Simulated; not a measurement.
# V_O in SiO2 (P3_221), charge +1, part 2 of 2

Aim: the structure, spin and electronic states of V_O in SiO2 (P3_221) with charge +1. The model is a cell of 72 host atoms with 1 O taken out.

Plane-wave PAW DFT, PBEsol; relaxation and single points of a defect supercell at fixed charge in a uniform background.

So far: Starting point; Geometry, PBEsol.

### Step 3. Single point on the relaxed structure

Level of this step: plane-wave PAW DFT, PBEsol; single point of a charged defect supercell on the structure relaxed with PBEsol.

Defect states can disperse in a cell of this size, so the energy is taken again at a 2×2×2 shifted mesh, on the relaxed structure. This run also reports how far each state near the gap is spread, and the spin density at the nuclei.

The sampling is now a 2×2×2 shifted mesh.

qp1_M1.point/input.yaml reads:

```yaml
crystal:
  checkpoint: "../qp1_M1.relax.run"
  host: checkpoint
total_charge: 1
basis:
  ecutwfc: 420
  xc_grid: 2
hamiltonian:
  xc: pbesol
kpoints:
  mp_grid: { grid: [2, 2, 2], shift: [0.5, 0.5, 0.5] }
magnetization:
  spin_polarized: true
  initial_magnetization: 1
  spin_locking: { lock_magnetization: hard }
scf:
  occupations: { method: fermi_dirac, width: 0.01 }
  max_iter: 80
output:
  forces: true
  eigenvalues: true
  charged_corrections:
    epsilon: [2.49, 2.49, 2.52]
    static_epsilon: [4.62, 4.62, 4.85]
    defect_position: [0.293451, 0.427731, 0.440576]
  eigenstates: { localisation: true }
  populations: true
  efg: {}
  band_densities: [{ bands: [v1, v1] }, { bands: [c1, c1] }]
  write_density: true
  write_potential: true
  volumetric_format: npy
  elf: true
checkpoint:
  read: "../qp1_M1.relax.run"
  write: "../qp1_M1.point.run"
  compress: false
  write_wavefunctions: false
  write_every: 100000
```

On the command line:

```sh
$ dft run input.yaml --threads 8 --pin off --max-ram 22609MiB --backend cpu --events-out ev --progress --plain --runs-dir out
```

Numbers of over 12 decimals in the logs are rounded to 6 here.

Log:

```text
[...]
crystal.checkpoint: the structure is that of <dir>, a `relax` run, at its step 9: its result, under pbesol at a charge of 1 e; 71 atoms read, 0 with a starting moment; crystal.structure_sha256 for this input is
[...]
Crystal: 71 atoms, lattice volume = 922.944 Å³
Basis set: ecut = 420 eV, 18049 PW (Γ), exchange–correlation on 144×144×150 points (8 copies of the dense FFT grid, shifted against one another)
Bands: 260, of which v1, the nominal top of the filled ones, is band 189 counted from 1 (188 counted from 0)
Symmetry: 1 space group operations
[...]
k-points: 4 of 8 (time reversal used)
[...]
Stability of the state it starts from, as read at its close in the collinear treatment: not read negative (Ritz values of 1 − χ₀K, real part plus size of imaginary part, from 1.1 to 1.3, by its mixing steps under no symmetry); [...]
Starting moments: Σ|m| = 1 μB on 71 of 71 sites; this step starts from the density that it was given
[...]
iter 1 solved again at ethr=9.14e-8 eV; its pass at ethr=3.10e-3 eV (dr2=3.44e-4 eV) is discarded
[...]
SCF iter   5: F=-41358.123040 eV  HF=-41358.123040 eV  |F-HF|=8.33e-9  |Δ(HF+E_count)|=   3.87e-8  Δρ=7.69e-7 (↑7.57e-7 ↓7.69e-7)  dr2=1.65e-8  dr2_m=7.87e-11  M=1.000 μB ∫|m|=1.034 μB  ethr=2.11e-11  ⟨swp⟩=7.6  Hψ=10820  notcnv=0
SCF 1 converged in 5 iterations: F = -41358.123040 eV  dr2 = 1.65e-8
[...]
SCF converged after 5 iterations
Magnetization: 1.0000 μB (189.0000 up, 188.0000 down)
Absolute magnetization: 1.0374 μB (∫|ρ↑−ρ↓|, with the PAW one-centre terms)
[...]
Per-site moments (μB) at R_I (Å): [(0.000585812, 0.664399), (-3.939941923856534e-6, 0.667122), (0.00137485, 0.664228), [... 68 left out ...]
Free energy (F): -41358.123040 eV
[...]
Internal energy: -41358.123040 eV  (E = F + TS)
E sigma→0 (E₀):  -41358.123040 eV
Fermi energy:    3.441472 (↑ 5.111428, ↓ 3.145350) eV
[...]
--- Forces (eV/Å), atoms counted from 1 ---
  atom   1  Si    -0.00181551    -0.00674820    -0.00350968
  atom   2  Si    -0.00145599    -0.00051282    -0.00052004
  [... 1 atom left out ...]
  atom   4  O     -0.00066198     0.00376355     0.00570551
  [... 1 atom left out ...]
  atom   6  O     -0.00307840     0.00594527     0.00421342
  [... 3 atoms left out ...]
  atom  10  Si     0.00437618    -0.00729040     0.00571961
  [... 3 atoms left out ...]
  atom  14  O      0.00779775     0.00038819    -0.00855118
  [... 1 atom left out ...]
  atom  16  O     -0.01075287     0.00280907    -0.00722923
  [... 3 atoms left out ...]
  atom  20  Si    -0.00667266     0.00094172    -0.00808801
  [... 3 atoms left out ...]
  atom  24  O      0.00065746    -0.00098536     0.00442641
  [... 1 atom left out ...]
  atom  26  O      0.00692450    -0.00254284     0.00568496
  [... 1 atom left out ...]
  atom  28  Si     0.00103743     0.00056527     0.00471270
  [... 6 atoms left out ...]
  atom  35  O      0.00555369     0.00097922     0.00080765
  [... 36 atoms left out ...]
  max |Σ_I F_I| component: 6.76e-5 eV/Å
--- PAW observables at the nuclei: V_zz in 10²¹ V/m², potentials from the cell's mean, atoms counted from 1 ---
  [... 6 lines on atoms farther from the defect left out ...]
  atom   4  O  V_zz =    +9.177628   η = 0.0714   by run symmetry: allowed
            electrostatic potential = -617.848860 V   contact ρ = 2140.936811 e/Å³   contact ρ_s (e/Å³): all electrons +0.396667, valence +0.493647
  [... 2 lines on atoms farther from the defect left out ...]
  atom   6  O  V_zz =    +9.790687   η = 0.1810   by run symmetry: allowed
[...]
atom  10  Si V_zz =    +6.096622   η = 0.0889   by run symmetry: allowed
[...]
atom  14  O  V_zz =    +9.714694   η = 0.4352   by run symmetry: allowed
[...]
atom  16  O  V_zz =    +9.867173   η = 0.3781   by run symmetry: allowed
[...]
atom  20  Si V_zz =    +6.291735   η = 0.1961   by run symmetry: allowed
[...]
atom  24  O  V_zz =    +9.952717   η = 0.2874   by run symmetry: allowed
[...]
atom  26  O  V_zz =    +9.737421   η = 0.1283   by run symmetry: allowed
[...]
atom  28  Si V_zz =    +1.972158   η = 0.7226   by run symmetry: allowed
[...]
atom  35  O  V_zz =    +9.136463   η = 0.2335   by run symmetry: allowed
[...]
F Makov-Payne    = n/a  (the rows are of the electrons' constant alone; dft place-levels tells what screens the charge)
[...]
--- Band table (eV; the first three rows and the last of 8) ---
[...]
[... further k-points left out ...]
--- Löwdin populations: 71 sites ---
  site symbol       q [e]    m [muB]
     0     Si      2.2264     0.0032
     1     Si      2.2286     0.0000
  [... 1 atom left out ...]
     3      O      6.7312     0.0669
  [... 1 atom left out ...]
     5      O      6.7397     0.0487
  [... 3 atoms left out ...]
     9     Si      2.4425     0.3168
  [... 3 atoms left out ...]
    13      O      6.7353     0.0647
  [... 1 atom left out ...]
    15      O      6.7441     0.0259
  [... 3 atoms left out ...]
    19     Si      2.4277     0.2724
  [... 3 atoms left out ...]
    23      O      6.7378     0.0495
  [... 1 atom left out ...]
    25      O      6.7358     0.0343
  [... 1 atom left out ...]
    27     Si      2.2204     0.0027
  [... 6 atoms left out ...]
    34      O      6.7724     0.0008
  [... 36 atoms left out ...]
  spilling = 0.013763 (of n_electrons = 377.000000)
--- Band densities, each state counted as filled ---
  window                                       electrons  max residual (eV)  cut levels
  bands: [v1, v1]                    1.000000 + 1.000000             1.8e-4           0
  bands: [c1, c1]                    1.000000 + 1.000000             1.7e-4           0
```

The job ended after 2.1 min (8 threads of Arm Neoverse V2, shared host; peak memory 7.8 GiB).

Reading the cycles: dr2 is the Hartree energy of the density residual (eV), the measure of convergence; HF is the Harris–Foulkes estimate of the energy, which meets the free energy F at convergence.

Under PBEsol at a 2×2×2 shifted mesh the largest force component on this structure is 0.01 eV/Å.

From eigenstates.tsv, first k-point; energies on the run's zero. The participation number counts the atoms that a state is spread over, of 71; bands count from 0.

| spin | band | energy (eV) | occupation | participation | largest share on | share |
| --- | --- | --- | --- | --- | --- | --- |
| down | 182 | 2.078 | 1.00 | 34.0 | O61 | 0.07 |
| down | 183 | 2.093 | 1.00 | 31.4 | O41 | 0.06 |
| down | 184 | 2.117 | 1.00 | 24.0 | O67 | 0.09 |
| down | 185 | 2.167 | 1.00 | 36.2 | O33 | 0.05 |
| down | 186 | 2.199 | 1.00 | 32.8 | O33 | 0.06 |
| down | 187 | 2.214 | 1.00 | 30.1 | O71 | 0.07 |
| down | 188 | 4.077 | 0.00 | 5.5 | Si10 | 0.29 |
| down | 189 | 8.211 | 0.00 | 6.9 | Si20 | 0.26 |
| down | 190 | 8.773 | 0.00 | 66.3 | O68 | 0.02 |
| down | 191 | 9.350 | 0.00 | 55.3 | Si20 | 0.04 |
| down | 192 | 9.580 | 0.00 | 49.5 | Si20 | 0.06 |
| up | 183 | 2.087 | 1.00 | 32.2 | O7 | 0.06 |
| up | 184 | 2.114 | 1.00 | 24.0 | O67 | 0.09 |
| up | 185 | 2.164 | 1.00 | 35.7 | O33 | 0.05 |
| up | 186 | 2.196 | 1.00 | 33.3 | O68 | 0.05 |
| up | 187 | 2.212 | 1.00 | 30.5 | O71 | 0.07 |
| up | 188 | 2.812 | 1.00 | 7.0 | Si10 | 0.25 |
| up | 189 | 7.435 | 0.00 | 5.2 | Si20 | 0.30 |
| up | 190 | 8.720 | 0.00 | 62.5 | Si20 | 0.03 |
| up | 191 | 9.202 | 0.00 | 29.5 | Si20 | 0.09 |
| up | 192 | 9.452 | 0.00 | 31.6 | Si20 | 0.10 |
| up | 193 | 9.596 | 0.00 | 34.4 | Si10 | 0.08 |

Under PBEsol at the first k-point of a 2×2×2 shifted mesh, the highest filled state is spin up, spread over 7 of 71 atoms, and the lowest empty one, 1.26 eV above it, is spin down, spread over 5 of 71 atoms.

Löwdin populations of the atoms near the centre, and their excess over far atoms of the same element, which can also hold differences between inequivalent host sites (the log counts sites from 0):

| atom | distance from the centre (Å) | electrons | excess |
| --- | --- | --- | --- |
| Si20 | 1.56 | 2.428 | 0.200 |
| Si10 | 1.66 | 2.442 | 0.215 |
| O24 | 2.26 | 6.738 | -0.031 |
| O14 | 2.49 | 6.735 | -0.033 |
| O16 | 2.51 | 6.744 | -0.024 |
| O26 | 2.57 | 6.736 | -0.033 |
| O4 | 2.57 | 6.731 | -0.037 |
| O6 | 2.71 | 6.740 | -0.029 |

The largest moments in the atoms' spheres: O4 0.05, O14 0.05, O6 0.04, O24 0.04, Si10 0.03, Si20 0.03 μB.

Contact couplings A = (2/3) μ0 ge μB gN μN ρs / (2S h), for each element's most abundant magnetic isotope:

| atom | isotope | distance from the centre (Å) | contact spin density (e/Å³) | A (MHz) |
| --- | --- | --- | --- | --- |
| Si10 | 29Si | 1.66 | 2.44 | -320.7 |
| Si20 | 29Si | 1.56 | 1.96 | -258.3 |
| O6 | 17O | 2.71 | 0.513 | -46.1 |
| O16 | 17O | 2.51 | 0.444 | -39.9 |
| O4 | 17O | 2.57 | 0.397 | -35.6 |
| O26 | 17O | 2.57 | 0.356 | -32.0 |
| O24 | 17O | 2.26 | 0.329 | -29.6 |
| O14 | 17O | 2.49 | 0.274 | -24.6 |
| Si45 | 29Si | 4.15 | 0.0956 | -12.6 |
| Si3 | 29Si | 4.24 | 0.0920 | -12.1 |

Spin density in the bc plane at fractional x = 0.294, through the centre, with atoms of Si and O within 0.45 Å of it.

Values in e/Å³, 13 rows by 16 columns, each cell a mean:
```
0.00 0.00 0.00 0.00 0.00 0.00 0.00 0.00 0.00 0.00 0.00 0.00 0.00 0.00 0.00 0.00
0.00 0.00 0.00 0.00 0.00 0.00 0.00 0.00 0.00 0.00 0.00 0.00 0.00 0.00 0.00 0.00
0.00 0.00 0.00 0.00 0.00 0.00 0.00 0.00 0.00 0.00 0.00 0.00 0.00 0.00 0.00 0.00
0.00 0.00 0.00 0.00 0.00 0.00 0.00 0.00 0.00 0.00 0.00 0.00 0.00 0.00 0.00 0.00
0.00 0.00 0.00 0.00 0.00 0.00 0.00 0.00 0.00 0.00 0.00 0.00 0.00 0.00 0.00 0.00
0.00 0.00 0.00 0.00 0.00 0.01 0.01 0.00 0.00 0.00 0.00 0.00 0.00 0.00 0.00 0.00
0.00 0.00 0.00 0.00 0.02 0.11 0.09 0.04 0.01 0.00 0.00 0.00 0.00 0.00 0.00 0.00
0.00 0.00 0.00 0.00 0.03 0.12 0.14 0.12 0.04 0.00 0.00 0.00 0.00 0.00 0.01 0.00
0.00 0.00 0.00 0.00 0.00 0.03 0.07 0.08 0.02 0.00 0.00 0.00 0.00 0.00 0.00 0.00
0.00 0.00 0.00 0.00 0.00 0.00 0.00 0.00 0.00 0.00 0.00 0.00 0.00 0.00 0.00 0.00
0.00 0.00 0.00 0.00 0.00 0.00 0.00 0.00 0.00 0.00 0.00 0.00 0.00 0.00 0.00 0.00
0.00 0.00 0.00 0.00 0.00 0.00 0.00 0.00 0.00 0.00 0.00 0.00 0.00 0.00 0.00 0.00
0.00 0.00 0.00 0.00 0.00 0.00 0.00 0.00 0.00 0.00 0.00 0.00 0.00 0.00 0.00 0.00
```
Columns run along b (9.9 Å), rows up along c (10.9 Å). Atoms in or near the plane, at fractional coordinates: Si at (0.26, 0.00), Si at (0.26, 0.50), O at (0.43, 0.94), Si at (0.77, 0.00), O at (0.91, 0.43), Si at (0.76, 0.51), O at (0.93, 0.94).

ELF in the bc plane at fractional x = 0.294, through the centre, with atoms of Si and O within 0.45 Å of it. It is the smooth field of the valence electrons, not physical close to the nuclei.

Values, 13 rows by 16 columns, each cell a mean:
```
0.53 0.15 0.41 0.46 0.19 0.63 0.67 0.70 0.53 0.17 0.45 0.52 0.21 0.63 0.67 0.70
0.35 0.33 0.66 0.68 0.27 0.35 0.69 0.71 0.33 0.36 0.70 0.72 0.30 0.35 0.70 0.72
0.53 0.48 0.23 0.21 0.07 0.03 0.14 0.29 0.51 0.45 0.25 0.25 0.08 0.04 0.15 0.29
0.81 0.78 0.39 0.04 0.01 0.01 0.06 0.50 0.80 0.73 0.27 0.02 0.01 0.01 0.06 0.53
0.62 0.52 0.15 0.08 0.08 0.05 0.02 0.22 0.53 0.37 0.08 0.07 0.09 0.08 0.02 0.26
0.04 0.03 0.12 0.38 0.31 0.20 0.14 0.03 0.02 0.03 0.10 0.27 0.21 0.15 0.14 0.10
0.23 0.08 0.27 0.28 0.17 0.49 0.74 0.44 0.15 0.34 0.46 0.32 0.13 0.51 0.73 0.71
0.38 0.40 0.71 0.70 0.43 0.78 0.94 0.85 0.46 0.68 0.78 0.64 0.25 0.72 0.60 0.77
0.20 0.33 0.52 0.53 0.21 0.26 0.56 0.50 0.27 0.35 0.41 0.27 0.06 0.34 0.55 0.44
0.77 0.64 0.18 0.04 0.01 0.02 0.12 0.53 0.78 0.64 0.18 0.02 0.00 0.01 0.08 0.46
0.75 0.62 0.18 0.02 0.03 0.03 0.05 0.46 0.71 0.51 0.11 0.03 0.03 0.03 0.05 0.47
0.18 0.11 0.08 0.19 0.17 0.11 0.04 0.05 0.12 0.06 0.11 0.22 0.18 0.12 0.04 0.06
0.21 0.02 0.15 0.33 0.21 0.23 0.51 0.57 0.23 0.02 0.15 0.32 0.20 0.23 0.51 0.54
```
Columns run along b (9.9 Å), rows up along c (10.9 Å). Atoms in or near the plane, at fractional coordinates: Si at (0.26, 0.00), Si at (0.26, 0.50), O at (0.43, 0.94), Si at (0.77, 0.00), O at (0.91, 0.43), Si at (0.76, 0.51), O at (0.93, 0.94).

Valence density in the bc plane at fractional x = 0.294, through the centre, with atoms of Si and O within 0.45 Å of it. It is the smooth field of the valence electrons, not physical close to the nuclei.

Ten steps, logarithmic in the rise over the least value, from '_' (0.0 e/Å³) to '@' (6.6 e/Å³), each cell a mean:
```
==::..::--==------++##%%@@##==::..::--====----++##%%@@##
++--::--==++==----++##@@@@%%++------++++++==--++##@@@@%%
++----==++++==--::--++####**++----==++++++--::--++####**
------======--::....::--====------======--::....::--====
==++==--::::..________..::--======--::::..________..::--
**##**==::..__________..::==****++--::..__________..::==
**####==::..____________::==****++--..______________::==
++**++--::..____________..--==++==::..______________..--
::--::::............______..::::::........::::..______..
________..::------::..______________..::------::..______
________..--====----::..__________..::----------::::..__
..____..::----------::::..______..::------::::====++==--
--....::--====--::----::......::--==++++==----++##%%%%++
==::--==++++====------::::::::--==****++==--==**%%@@@@##
==--==++****==--::::::::--------==++**==--::::==##%%%%**
------======--::......::--------====--::......::--++++==
======--::::..________..--========--::..________..::----
****++--..____________..--++****++--..____________..::==
****++--..____________..::==****++--..____________..::==
==++==::..______________..--====--::..______________..--
::::::..............______................::....______..
________..::------::..______________..::------::..______
________::--====----::::::..________::--====----::::::..
::..__..::------::--==++++==::..__..::------::--==++++==
```
Columns run along b (9.9 Å), rows up along c (10.9 Å). Atoms in or near the plane, at fractional coordinates: Si at (0.26, 0.00), Si at (0.26, 0.50), O at (0.43, 0.94), Si at (0.77, 0.00), O at (0.91, 0.43), Si at (0.76, 0.51), O at (0.93, 0.94).

From the caveats of place-levels on the PBEsol run of this state at a 2×2×2 shifted mesh, each cut to its opening words:

- charge +1 (1 μB): its displacements don't fall off away from the defect: farther atoms stand 0.043 Å off the host's places
- charge +1 (1 μB): flagged: stability check not made

### Step 4. Summary of results

| Item | Value |
| --- | --- |
| charge | +1 |
| total moment | 1.00 μB, locked in the input |
| energy gained in the first finished relaxation of this state as set up | 3.58 eV, from the randomly displaced start |
| largest displacement from the ideal sites | 0.44 Å |
| atoms nearest to the centre | Si 1.56, Si 1.66, O 2.26, O 2.49, O 2.51, O 2.57, O 2.57 Å |
| highest filled state at the first k-point | spin up, spread over 7 of 71 atoms |
| lowest empty state at the first k-point | 1.26 eV above it, spin down, spread over 5 of 71 atoms |
| largest contact hyperfine coupling | -321 MHz (29Si, Si10) |

In words: At charge +1 the cell relaxes by 3.58 eV from its start (a figure that depends in part on that start) in its first finished relaxation; after the last one (PBEsol) atoms stand up to 0.44 Å from the ideal sites; at the first k-point the highest filled state is spread over 7 of 71 atoms and the lowest empty one lies 1.26 eV above it. place-levels (PBEsol) holds charge +1 at 1 μB, and puts (+2/+1) at 2.60 eV (no change of the lowest state) and (+1/0) at 0.42 eV (no change of the lowest state) above the valence top, with a gap of 5.72 eV. The energy fell by 3.578 eV from the randomly displaced start; against the sites as typed, O24 ends farthest off, by 0.44 Å. Against a neutral run at the same places, place-levels reads the difference in charge as narrow (1.07 Å where it is widest against the cell, wide from 1.48 Å); the carrier so read can be that of either run. Keep in mind: PBEsol makes the gap too small and tends to spread out bound carriers.

[Logs are printed without paths, hosts, clocks, repeated set-up lines and the standing remarks that a program may print on its own settings, such as how far it seeks lower states.]

[Hosts, paths, dates, database ids (printed as entryN), source tags and the programs' standing remarks are cut or masked in the printed files.]

[A defect's name tells the site on which it was built; relaxed atoms can leave that site.]

[For some hosts the program warned that the k-mesh of the response run may be too coarse for force constants and the static dielectric constant; such warnings are not shown here.]
